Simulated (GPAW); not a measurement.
**Quasiparticle gap of KF (Pm-3m) in GPAW**

Wanted: ground state, empty states, screening and self-energy for KF (Pm-3m).

Main program and level: GPAW 26.7.0; LDA and many-body steps on it, plane waves.

Report form: the programs' logs are mostly left out.

## (1) Set-up

The structure is cubic, space group Pm-3m (No. 221). The conventional cell has a = 3.259 Å, b = 3.259 Å, c = 3.259 Å, α = 90.00°, β = 90.00°, γ = 90.00°. Nearest to K lie 8 F at 2.82 Å. Nearest to F lie 8 K at 2.82 Å. Farther neighbours and most contacts between anions are not listed.

The cell and positions are those that the Materials Project relaxed with its own functionals (PBE, PBE+U or r2SCAN), kept fixed. This is not the form that KF usually takes at ambient conditions.

## (2) Ground state

This step: GPAW 26.7.0; DFT, LDA, plane waves, PAW.

The ground-state density comes first.

The input, run.py:

```python
import json
import numpy as np
from gpaw.mpi import world
from ase import Atoms
from gpaw import GPAW, PW, FermiDirac

atoms = Atoms(['K', 'F'],
    cell=[[3.2589550000, 0.0000000000, 0.0000000000],
      [0.0000000000, 3.2589550000, 0.0000000000],
      [0.0000000000, 0.0000000000, 3.2589550000]],
    scaled_positions=[[0.0000000000, 0.0000000000, 0.0000000000],
      [0.5000000000, 0.5000000000, 0.5000000000]],
    pbc=(True, True, True))
calc = GPAW(mode=PW(600),
    xc='LDA',
    kpts={'size': (8, 8, 8), 'gamma': True},
    occupations=FermiDirac(0.001),
    nbands=-7,
    convergence={'density': 1e-6, 'bands': -3},
    maxiter=100,
    txt='gs.txt')
atoms.calc = calc
res = {'energy': atoms.get_potential_energy()}
kpts = calc.get_ibz_k_points()
res['kpts'] = kpts
res['eigenvalues'] = [calc.get_eigenvalues(kpt=k) for k in range(len(kpts))]
res['n_electrons'] = calc.get_number_of_electrons()
calc.write('gs.gpw')

if world.rank == 0:
    with open('result.json', 'w') as f:
        json.dump(res, f, default=lambda x: x.tolist())
```

Launch:

```bash
mpirun -n 4 gpaw python run.py
```

The job ended after 5 s (4 MPI ranks of Arm Neoverse V1, shared host; peak memory 0.59 GiB; 20 s of CPU time).

This step gave:

| Property | Result |
| --- | --- |
| total energy | -9.009 eV |
| gap | 5.916 eV |
| k of the valence top | 0.5, 0.5, 0 |
| k of the conduction bottom | 0, 0, 0 |
| least direct gap | 5.968 eV |

The gap is indirect, with the least direct gap 0.05 eV higher.

## (3) Bands along the symmetry lines

The cheap functional maps the bands first; the places of the edges decide which points the dearer methods must see.

The input, run.py:

```python
import json
import numpy as np
from gpaw.mpi import world
from gpaw import GPAW

path = [[0.000000, 0.000000, 0.000000],
    [0.000000, 0.062500, 0.000000],
    [0.000000, 0.125000, 0.000000],
    [0.000000, 0.187500, 0.000000],
    [0.000000, 0.250000, 0.000000],
    [0.000000, 0.312500, 0.000000],
    [0.000000, 0.375000, 0.000000],
    [0.000000, 0.437500, 0.000000],
    [0.000000, 0.500000, 0.000000],
    [0.062500, 0.500000, 0.000000],
    [0.125000, 0.500000, 0.000000],
    [0.187500, 0.500000, 0.000000],
    [0.250000, 0.500000, 0.000000],
    [0.312500, 0.500000, 0.000000],
    [0.375000, 0.500000, 0.000000],
    [0.437500, 0.500000, 0.000000],
    [0.500000, 0.500000, 0.000000],
    [0.437500, 0.437500, 0.000000],
    [0.375000, 0.375000, 0.000000],
    [0.312500, 0.312500, 0.000000],
    [0.250000, 0.250000, 0.000000],
    [0.187500, 0.187500, 0.000000],
    [0.125000, 0.125000, 0.000000],
    [0.062500, 0.062500, 0.000000],
    [0.000000, 0.000000, 0.000000],
    [0.062500, 0.062500, 0.062500],
    [0.125000, 0.125000, 0.125000],
    [0.187500, 0.187500, 0.187500],
    [0.250000, 0.250000, 0.250000],
    [0.312500, 0.312500, 0.312500],
    [0.375000, 0.375000, 0.375000],
    [0.437500, 0.437500, 0.437500],
    [0.500000, 0.500000, 0.500000],
    [0.437500, 0.500000, 0.437500],
    [0.375000, 0.500000, 0.375000],
    [0.312500, 0.500000, 0.312500],
    [0.250000, 0.500000, 0.250000],
    [0.187500, 0.500000, 0.187500],
    [0.125000, 0.500000, 0.125000],
    [0.062500, 0.500000, 0.062500],
    [0.000000, 0.500000, 0.000000],
    [0.500000, 0.500000, 0.500000],
    [0.500000, 0.500000, 0.437500],
    [0.500000, 0.500000, 0.375000],
    [0.500000, 0.500000, 0.312500],
    [0.500000, 0.500000, 0.250000],
    [0.500000, 0.500000, 0.187500],
    [0.500000, 0.500000, 0.125000],
    [0.500000, 0.500000, 0.062500],
    [0.500000, 0.500000, 0.000000]]
calc = GPAW('gs.gpw').fixed_density(kpts=path,
    symmetry='off',
    nbands=18,
    convergence={'bands': 14},
    txt='bands.txt')
res = {}
kpts = calc.get_ibz_k_points()
res['kpts'] = kpts
res['eigenvalues'] = [calc.get_eigenvalues(kpt=k) for k in range(len(kpts))]
res['n_electrons'] = calc.get_number_of_electrons()

if world.rank == 0:
    with open('result.json', 'w') as f:
        json.dump(res, f, default=lambda x: x.tolist())
```

Launch:

```bash
mpirun -n 4 gpaw python run.py
```

It took 5.4 s on 4 MPI ranks; peak memory 0.63 GiB.

This step gave:

| Item | Value |
| --- | --- |
| gap | 5.916 eV |
| k of the valence top | 0.5, 0.5, 0 |
| k of the conduction bottom | 0, 0, 0 |
| least direct gap | 5.968 eV |

The gap is 5.916 eV, as in the run before at this level.

The electronic bands at the labelled points (eV, zero at the top of the highest filled band; v1 is the highest filled band, c1 the lowest empty one):

| point | v4 | v3 | v2 | v1 | c1 | c2 | c3 | c4 |
| --- | --- | --- | --- | --- | --- | --- | --- | --- |
| Γ | -9.77 | -0.05 | -0.05 | -0.05 | 5.92 | 8.09 | 8.09 | 13.61 |
| halfway | -9.71 | -0.73 | -0.11 | -0.11 | 7.37 | 8.54 | 9.31 | 12.83 |
| X | -9.65 | -1.28 | -0.17 | -0.17 | 9.10 | 9.12 | 10.51 | 12.23 |
| halfway | -9.61 | -0.94 | -0.42 | -0.09 | 8.93 | 9.20 | 10.81 | 11.96 |
| M | -9.57 | -0.63 | -0.63 | 0.00 | 8.26 | 8.73 | 11.69 | 11.69 |
| halfway | -9.66 | -0.72 | -0.38 | -0.10 | 8.14 | 9.16 | 10.20 | 11.88 |
| Γ | -9.77 | -0.05 | -0.05 | -0.05 | 5.92 | 8.09 | 8.09 | 13.61 |
| halfway | -10.08 | -0.53 | -0.51 | -0.51 | 9.12 | 10.40 | 10.40 | 11.61 |
| R | -10.37 | -1.08 | -1.08 | -1.08 | 10.26 | 10.26 | 10.26 | 14.72 |
| halfway | -10.02 | -0.88 | -0.63 | -0.35 | 9.51 | 10.73 | 10.76 | 10.81 |
| X | -9.65 | -1.28 | -0.17 | -0.17 | 9.10 | 9.12 | 10.51 | 12.23 |
| jump to R | -10.37 | -1.08 | -1.08 | -1.08 | 10.26 | 10.26 | 10.26 | 14.72 |
| halfway | -9.98 | -0.85 | -0.85 | -0.58 | 9.27 | 10.68 | 10.80 | 10.80 |
| M | -9.57 | -0.63 | -0.63 | 0.00 | 8.26 | 8.73 | 11.69 | 11.69 |

## (4) Empty states on the mesh, 4×4×4 mesh, 119 bands

The sums over transitions need many empty states on a uniform mesh; this step solves for them.

The input, run.py:

```python
import json
import numpy as np
from gpaw.mpi import world
from gpaw import GPAW

calc = GPAW('gs.gpw').fixed_density(kpts={'size': (4, 4, 4), 'gamma': True},
    parallel={'domain': 1, 'band': 1},
    txt='nscf.txt')
calc.diagonalize_full_hamiltonian(nbands=119)
calc.write('full.gpw', mode='all')
res = {}
kpts = calc.get_ibz_k_points()
res['kpts'] = kpts
res['eigenvalues'] = [calc.get_eigenvalues(kpt=k) for k in range(len(kpts))]
res['n_electrons'] = calc.get_number_of_electrons()

if world.rank == 0:
    with open('result.json', 'w') as f:
        json.dump(res, f, default=lambda x: x.tolist())
```

Launch:

```bash
mpirun -n 4 gpaw python run.py
```

It took 8.5 s on 4 MPI ranks; peak memory 1 GiB; 34 s of CPU time.

Numbers from this step:

```
gap                                                           : 5.916 eV
k of the valence top                                          : 0.5, 0.5, 0
k of the conduction bottom                                    : 0, 0, 0
least direct gap                                              : 5.968 eV
k points computed                                             : 10
lowest point of the top converged band, above the valence top : 116.9379 eV
```

On this mesh the gap is 5.916 eV.

## (5) Screening and self-energy, 4×4×4 mesh, 109 bands, screening to 125 eV

Now the one-shot GW correction: screening in the RPA, then the self-energy of the levels asked for.

This step: G0W0 on LDA, plane waves, PAW.

The input, run.py:

```python
import json
import numpy as np
from gpaw.mpi import world
from gpaw.response.g0w0 import G0W0

gw = G0W0('full.gpw',
    filename='gw',
    kpts=[0, 7],
    bands=(6, 10),
    ecut=125,
    nbands=109,
    integrate_gamma='WS',
    ppa=True)
gw.calculate()
res = {mode: {k: v for k, v in r.items() if k != 'sigma_eskwn'}
       for mode, r in gw.all_results.items()}

if world.rank == 0:
    with open('result.json', 'w') as f:
        json.dump(res, f, default=lambda x: x.tolist())
```

Launch:

```bash
mpirun -n 4 gpaw python run.py
```

Run time: 17 s. Hardware: 4 MPI ranks; peak memory 0.95 GiB.

Numbers from this step:

- G0W0 gap on the points computed: 9.608 eV
- least direct G0W0 gap on the computed points: 9.664 eV
- Z at the valence top: 0.7989
- Z at the conduction bottom: 0.8881
- starting gap on the mesh: 5.916 eV
- k of the valence top: 0.5, 0.5, 0
- k of the conduction bottom: 0, 0, 0

The gap on the mesh goes from 5.92 eV to 9.61 eV, a correction of +3.69 eV.

Limits: finite bands, cutoff and mesh; coarse k mesh. v1 is the top filled band, c1 the lowest empty one. Levels before and after the correction, in eV, zero at the valence-band top of each column:

|  | conduction bottom | valence top |
| --- | --- | --- |
| Kohn-Sham | 5.92 | 0.00 |
| G0W0 | 9.61 | 0.00 |

|  | level | energy (eV) |
| --- | --- | --- |
| Kohn-Sham | Γ v2-v1 | -0.052 |
| Kohn-Sham | Γ c1 | 5.916 |
| Kohn-Sham | Γ c2 | 8.089 |
| Kohn-Sham | (0.5 0.5 0) v2 | -0.631 |
| Kohn-Sham | (0.5 0.5 0) v1 | 0.000 |
| Kohn-Sham | (0.5 0.5 0) c1 | 8.263 |
| Kohn-Sham | (0.5 0.5 0) c2 | 8.731 |
| G0W0 | Γ v2-v1 | -0.055 |
| G0W0 | Γ c1 | 9.608 |
| G0W0 | Γ c2 | 12.667 |
| G0W0 | (0.5 0.5 0) v2 | -0.775 |
| G0W0 | (0.5 0.5 0) v1 | 0.000 |
| G0W0 | (0.5 0.5 0) c1 | 12.722 |
| G0W0 | (0.5 0.5 0) c2 | 13.199 |

## (6) Where the time went

Times are wall times on 4 MPI ranks of Arm Neoverse V1, shared host, good to a factor of about two.

| step | time | share | memory (GiB) |
| --- | --- | --- | --- |
| ground state | 5 s | 14 % | 0.59 |
| bands along the symmetry lines | 5.4 s | 15 % | 0.63 |
| empty states on the mesh | 8.5 s | 24 % | 1.0 |
| screening and self-energy | 17 s | 47 % | 0.95 |

## (7) What came out

```yaml
lda_gap: 5.92 eV, indirect
g0w0_gap_on_the_mesh: 9.61 eV
gw_settings: 4×4×4 mesh, 109 bands, screening to 125 eV, Godby-Needs plasmon pole
known_limits: not at the basis limit; coarse k mesh
```

In words: G0W0 moves the gap on the mesh from 5.92 eV to 9.61 eV (+3.69 eV), with Z of 0.80 and 0.89 at the edges. Only 2 of the mesh's irreducible points were corrected, so a valley elsewhere could overtake. The dearest step here is «screening and self-energy». Bands and cutoff are finite, so the gap is not at the basis limit. The miss can reach some tenths of an eV and take either sign; the mesh is an error of its own. These stock PAW sets were not made for GW. In the G0W0 run levels were corrected at 2 k points alone, so a gap called «on the mesh» is the least over those, and an edge elsewhere would be missed. The 4×4×4 mesh is coarse for this cell, which bears on the long-range parts of exchange and screening.

[Paths, hosts, dates, memory and timing lines, banners, echoed tables and standing remarks are left out of the program output.]

[Logs are printed without paths, hosts, clocks, repeated set-up lines and the standing remarks that a program may print on its own settings, such as how far it seeks lower states.]

[Runs of the session that timed out or met a known fault of the program may be left out.]

[Hosts, paths, dates, database ids (printed as entryN), source tags and the programs' standing remarks are cut or masked in the printed files.]
